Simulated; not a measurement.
# V_Se in ZnSe (F-43m), charge +2, part 2 of 2

How does the lattice of ZnSe (F-43m) respond to V_Se at charge +2, and which states lie at the filling edge? The model is a cell of 54 host atoms with 1 Se taken out.

Plane-wave PAW DFT, r2SCAN; relaxation and single points of a defect supercell at fixed charge in a uniform background.

So far: The structure; Relaxation, r2SCAN.

**3. Single point**

Level of this step: plane-wave PAW DFT, r2SCAN; single point of a charged defect supercell on the structure relaxed with r2SCAN; PAW set soft_1.

Defect states can disperse in a cell of this size, so the energy is taken again at a 2×2×2 shifted mesh, on the relaxed structure. This run also reports how far each state near the gap is spread.

The sampling is now a 2×2×2 shifted mesh.

qp2.point/input.yaml

```yaml
crystal:
  checkpoint: "../qp2.relax.run"
  host: checkpoint
total_charge: 2
basis:
  ecutwfc: 500
  xc_grid: 2
hamiltonian:
  xc: r2scan
  pseudopotentials: { kind: paw, paw: { folder: soft_1 } }
kpoints:
  mp_grid: { grid: [2, 2, 2], shift: [0.5, 0.5, 0.5] }
scf:
  occupations: { method: fermi_dirac, width: 0.01 }
  max_iter: 100
output:
  forces: true
  eigenvalues: true
  charged_corrections:
    epsilon: 7.48
    static_epsilon: 10.54
    defect_position: [0.416667, 0.416667, 0.416667]
  eigenstates: { localisation: true }
  populations: true
  band_densities: [{ bands: [v1, v1] }, { bands: [c1, c1] }]
  write_density: true
  write_potential: true
  volumetric_format: npy
  elf: true
checkpoint:
  read: "../qp2.relax.run"
  write: "../qp2.point.run"
  compress: false
  write_wavefunctions: false
  write_every: 100000
```

Command:

```
> dft run input.yaml --threads 6 --pin off --max-ram 37683MiB --backend cuda --events-out ev --progress --plain --runs-dir out
```

Numbers of over 12 decimals in the logs are rounded to 6 here.

What it wrote:

```text
[...]
crystal.checkpoint: the structure is that of <dir>, a `relax` run, at its step 5: its result, under r2scan at a charge of 2 e; 53 atoms read, 0 with a starting moment; crystal.structure_sha256 for this input is
[...]
GPU FFT provider: cuFFT
GPU libraries: cuBLAS 13.8.2, cuFFT 12.4.0, cuSOLVER 12.3.4
Crystal: 53 atoms, lattice volume = 1227.092 Å³
Basis set: ecut = 500 eV, 30923 PW (Γ), exchange–correlation on 180×180×180 points (8 copies of the dense FFT grid, shifted against one another)
Bands: 443, of which v1, the nominal top of the filled ones, is band 369 counted from 1 (368 counted from 0)
Symmetry: 1 space group operations
[...]
k-points: 4 of 8 (time reversal used)
[...]
Stability of the state it starts from, as read at its close in the unpolarized treatment: not read negative (Ritz values of 1 − χ₀K, real part plus size of imaginary part, from 0.98 to 1.0, by its mixing steps under no symmetry)
[...]
GPU buffer pool allocated for 729000 grid points (all kernels)
[...]
SCF iter   9: F=-232281.599977 eV  HF=-232281.599977 eV  |F-HF|=8.26e-8  |Δ(HF+E_count)|=   8.12e-9  Δρ=1.55e-6  dr2=6.33e-8  dr2_τ=3.88e-10  ethr=1.36e-11  ⟨swp⟩=10.8  Hψ=17331  notcnv=0
SCF 1 converged in 9 iterations: F = -232281.599977 eV  dr2 = 6.33e-8
[...]
SCF converged after 9 iterations
Free energy (F): -232281.599977 eV
[...]
Internal energy: -232281.599977 eV  (E = F + TS)
E sigma→0 (E₀):  -232281.599977 eV
Fermi energy:    7.061675 eV
[...]
--- Forces (eV/Å), atoms counted from 1 ---
  atom   1  Zn    -0.02048686    -0.02367239    -0.01700105
  atom   2  Se     0.02143828     0.02518556     0.01689203
  [... 13 atoms left out ...]
  atom  16  Se     0.04496571     0.02814408    -0.03902382
  [... 7 atoms left out ...]
  atom  24  Se    -0.03562266     0.04966227     0.02906245
  [... 1 atom left out ...]
  atom  26  Se    -0.00023774     0.00617520     0.06625636
  atom  27  Zn    -0.00940539    -0.00567478    -0.00875268
  atom  28  Zn     0.00222531     0.00258503    -0.01799569
  [... 2 atoms left out ...]
  atom  31  Se    -0.03732937     0.02778540     0.03304446
  atom  32  Zn    -0.00425606    -0.02302733     0.00418278
  [... 6 atoms left out ...]
  atom  39  Se     0.03064775     0.05073595    -0.03657399
  [... 3 atoms left out ...]
  atom  43  Se     0.02508918    -0.03678153     0.04812987
  atom  44  Zn    -0.01514446     0.00197242     0.00195592
  [... 9 atoms left out ...]
  max |Σ_I F_I| component: 2.41e-4 eV/Å
--- Charged-cell corrections in eV (Makov–Payne, q = +2.000 e, ε = 7.480 of the electrons, 10.540 with the ions) ---
[...]
E_corr1          = +1.038710  (monopole, q²α_M/2εL)
  F Makov-Payne    = n/a  (the rows are of the electrons' constant alone; dft place-levels tells what screens the charge)
[...]
--- Band table (eV) ---
[...]
[... further k-points left out ...]
--- Löwdin populations: 53 sites ---
  site symbol       q [e]
     0     Zn     10.6970
     1     Se     17.0944
  [... 13 atoms left out ...]
    15     Se     17.0794
  [... 7 atoms left out ...]
    23     Se     17.0795
  [... 1 atom left out ...]
    25     Se     17.0798
    26     Zn     10.7393
    27     Zn     10.7407
  [... 2 atoms left out ...]
    30     Se     17.0794
    31     Zn     10.7407
  [... 6 atoms left out ...]
    38     Se     17.0795
  [... 3 atoms left out ...]
    42     Se     17.0795
    43     Zn     10.7405
  [... 9 atoms left out ...]
  spilling = 0.006460 (of n_electrons = 738.000000)
--- Band densities, each state counted as filled ---
  window                                       electrons  max residual (eV)  cut levels
  bands: [v1, v1]                               2.000000             1.7e-9           1
  bands: [c1, c1]                               2.000000             5.0e-4           0
```

Run time: 13 s. Hardware: 1 × NVIDIA H100 80GB HBM3 with 6 threads of AMD EPYC 7R13 (Zen 3), shared host; peak memory 2.9 GiB.

Reading the cycles: dr2 is the Hartree energy of the density residual (eV), the measure of convergence; HF is the Harris–Foulkes estimate of the energy, which meets the free energy F at convergence.

Under r2SCAN at a 2×2×2 shifted mesh the largest force component on this structure is 0.07 eV/Å.

States next to the filling edge at the first k-point, on the run's own zero (eigenstates.tsv). The participation number counts the atoms that a state is spread over, of 53; bands count from 0.

```
spin  band  energy (eV)  occupation  participation  largest share on  share
both   363        5.319        2.00           34.1               Se2   0.06
both   364        5.330        2.00           36.5              Se39   0.04
both   365        5.487        2.00           39.9               Se6   0.04
both   366        5.488        2.00           39.9              Se14   0.04
both   367        5.892        2.00           35.0              Se41   0.05
both   368        5.893        2.00           34.9               Se8   0.05
both   369        8.224        0.00           33.5              Zn27   0.07
both   370        8.679        0.00           21.3              Zn32   0.10
both   371        9.125        0.00           33.7              Zn27   0.10
both   372        9.258        0.00           35.7              Zn17   0.05
both   373        9.418        0.00           31.9              Zn32   0.08
```

Under r2SCAN at the first k-point of a 2×2×2 shifted mesh, the highest filled state is spread over 35 of 53 atoms, and the lowest empty one, 2.33 eV above it, is spread over 33 of 53 atoms.

Löwdin populations of the atoms near the centre, and their excess over far atoms of the same element, which can also hold differences between inequivalent host sites (the log counts sites from 0):

```
atom  distance from the centre (Å)  electrons  excess
Zn44                          3.03     10.741   0.038
Zn32                          3.03     10.741   0.038
Zn27                          3.03     10.739   0.037
Zn28                          3.04     10.741   0.038
Se43                          4.01     17.080  -0.009
Se31                          4.02     17.079  -0.009
Se39                          4.02     17.079  -0.009
Se26                          4.02     17.080  -0.008
```

Smooth density of the highest filled band in the ac plane at fractional y = 0.417, through the centre, with atoms of Se within 0.45 Å of it.

Ten even steps from '0' (-3.72 × 1e-3 Å⁻³) to '9' (8.93 × 1e-3 Å⁻³), each cell a mean:
```
3334555433333333444334433334443333
3333333333333323333333333333333333
3333233333333332222333444333222333
5543332233455433322334677533322334
6754333333467644333334698643333334
4412433333356404543333465025433333
3333564333334424875333334348753333
3335665433333346775433333468864333
3333444333333333444334433345544344
3333333333333333333333333333333333
4433323333322222233333444333233334
6764332222222222222334577543322335
7865333222222222222333578653332334
4411433332222222222233344024333233
3343654333222222222233334346543323
3346765333222222222333333467643333
3333444333332222222333333344443333
3333333333333322223333333333333333
4433222333333333222333443333223334
7754332233455433322334555433223345
9975433233467643333233576433332346
6610553333356404543333454134333334
3443786433334424874333333236543333
3346997433333346775433333356643333
```
Columns run along a (12.0 Å), rows up along c (12.0 Å). Atoms in or near the plane, at fractional coordinates: Se at (0.08, 0.08), Se at (0.08, 0.42), Se at (0.08, 0.75), Se at (0.42, 0.08), Se at (0.42, 0.75), Se at (0.75, 0.08), Se at (0.75, 0.42), Se at (0.75, 0.75).

Smooth density of the lowest empty band in the ac plane at fractional y = 0.417, through the centre, with atoms of Se within 0.45 Å of it.

Ten even steps from '0' (-0.42 × 1e-2 Å⁻³) to '9' (2.46 × 1e-2 Å⁻³), each cell a mean:
```
2111111122334333221111111122333332
2211111112234433221111111111222333
2211111111123332221111111111112233
3321111111122332221111111111111223
4433221111233333221111112221111123
2201431111134202211111121012111112
1221431122212322211111112112111111
1123321234542222221111111111111111
1111111246775422111111111111111111
1111112246888643211111111111111111
1111112345788764322111111111111111
1111112345677765432211121111222221
2223212345667776554321222222222222
3301422346677777666542223013333333
3322432357888777777764323323333343
3223431258999877677887531343222333
3211221136899876666788642122211233
2211111113567665444556542111111122
1111111111223333333333321111111111
1111111111222222222221112221111111
1122111111235432111111234432111111
1211211111124203211111232023211111
1111111112212312211111122123321111
1111111122233333211111111234432222
```
Columns run along a (12.0 Å), rows up along c (12.0 Å). Atoms in or near the plane, at fractional coordinates: Se at (0.08, 0.08), Se at (0.08, 0.42), Se at (0.08, 0.75), Se at (0.42, 0.08), Se at (0.42, 0.75), Se at (0.75, 0.08), Se at (0.75, 0.42), Se at (0.75, 0.75).

Valence density in the ac plane at fractional y = 0.417, through the centre, with atoms of Se within 0.45 Å of it. It is the smooth field of the valence electrons, not physical close to the nuclei.

Ten steps, logarithmic in the rise over the least value, from '0' (0 e/Å³) to '9' (37 e/Å³), each cell a mean:
```
1111111011211111111011111111110112
1100000000111000000001110000000011
1100000000011100000000111000000001
1211000000112210000000122110000001
2453110000123552100000135531000001
2699521000124897310000137984100001
1378621111112587421000124885210001
1123321111111123221111111232211111
1111111000000001111011111111110111
1000000000000000000001110000000001
1100000000000000000000111000000001
2221000000000000000000122110000001
2454100000000000000000135531000001
2699521000000000000000137984100001
1378621000000000000000114785211001
1122221100000000000000011222211111
1111111111000000000000011111110112
1100000001100000000000011000000011
1100000000111000000000011000000001
1211000000112110000000112110000001
2454210000123542100000124531000001
2699521000124897310000137983100001
1378631100012587421000124885210001
1123321111111233221111111233211111
```
Columns run along a (12.0 Å), rows up along c (12.0 Å). Atoms in or near the plane, at fractional coordinates: Se at (0.08, 0.08), Se at (0.08, 0.42), Se at (0.08, 0.75), Se at (0.42, 0.08), Se at (0.42, 0.75), Se at (0.75, 0.08), Se at (0.75, 0.42), Se at (0.75, 0.75).

From the caveats of place-levels on the r2SCAN run of this state at a 2×2×2 shifted mesh, each cut to its opening words:

- charge +2: it parts from the run that its charge is read beside by 2 carriers, of which the mean alone is read, by its potential at epsilon 7.48, taken for that of held [...]
- charge +2: its alignment with the host at atomic sites is doubtful: the mean over the far sites moves by -0.0816 eV from their farther parts to their nearer, more than [...]

**4. What came out**

* charge: +2
* total moment: none, the run has no spin polarisation
* energy gained in the first finished relaxation of this state as set up: 2.47 eV, from the randomly displaced start
* largest displacement from the ideal sites: 0.58 Å
* atoms nearest to the centre: Zn 3.03, Zn 3.03, Zn 3.03, Zn 3.04, Se 4.01, Se 4.02, Se 4.02, Se 4.02, Se 4.02, Se 4.02, Se 4.02, Se 4.02, Se 4.03, Se 4.03 Å
* correction by place-levels, image charge and alignment (r2SCAN): 0.15 eV
* highest filled state at the first k-point: spread over 35 of 53 atoms
* lowest empty state at the first k-point: 2.33 eV above it, spread over 33 of 53 atoms

What this shows: At charge +2 the cell relaxes by 2.47 eV from its start (a figure that depends in part on that start) in its first finished relaxation; after the last one (r2SCAN) atoms stand up to 0.58 Å from the ideal sites; at the first k-point the highest filled state is spread over 35 of 53 atoms and the lowest empty one lies 2.33 eV above it. place-levels (r2SCAN) holds charge +2 at 0 μB, and puts (+2/+1) at 1.53 eV (no change of the lowest state) above the valence top, with a gap of 1.86 eV. The energy fell by 2.469 eV from the randomly displaced start; against the sites as typed, Zn44 ends farthest off, by 0.58 Å, once the mean shift is taken out. Against a neutral run at the same places, place-levels reads the difference in charge as narrow (1.48 Å where it is widest against the cell, wide from 1.70 Å); the carrier so read can be that of either run. What this leaves open: r2SCAN makes the gap too small and tends to spread out bound carriers.

[Logs are printed without paths, hosts, clocks, repeated set-up lines and the standing remarks that a program may print on its own settings, such as how far it seeks lower states.]

[Hosts, paths, dates, database ids (printed as entryN), source tags and the programs' standing remarks are cut or masked in the printed files.]

[A defect's name tells the site on which it was built; relaxed atoms can leave that site.]

[For some hosts the program warned that the k-mesh of the response run may be too coarse for force constants and the static dielectric constant; such warnings are not shown here.]
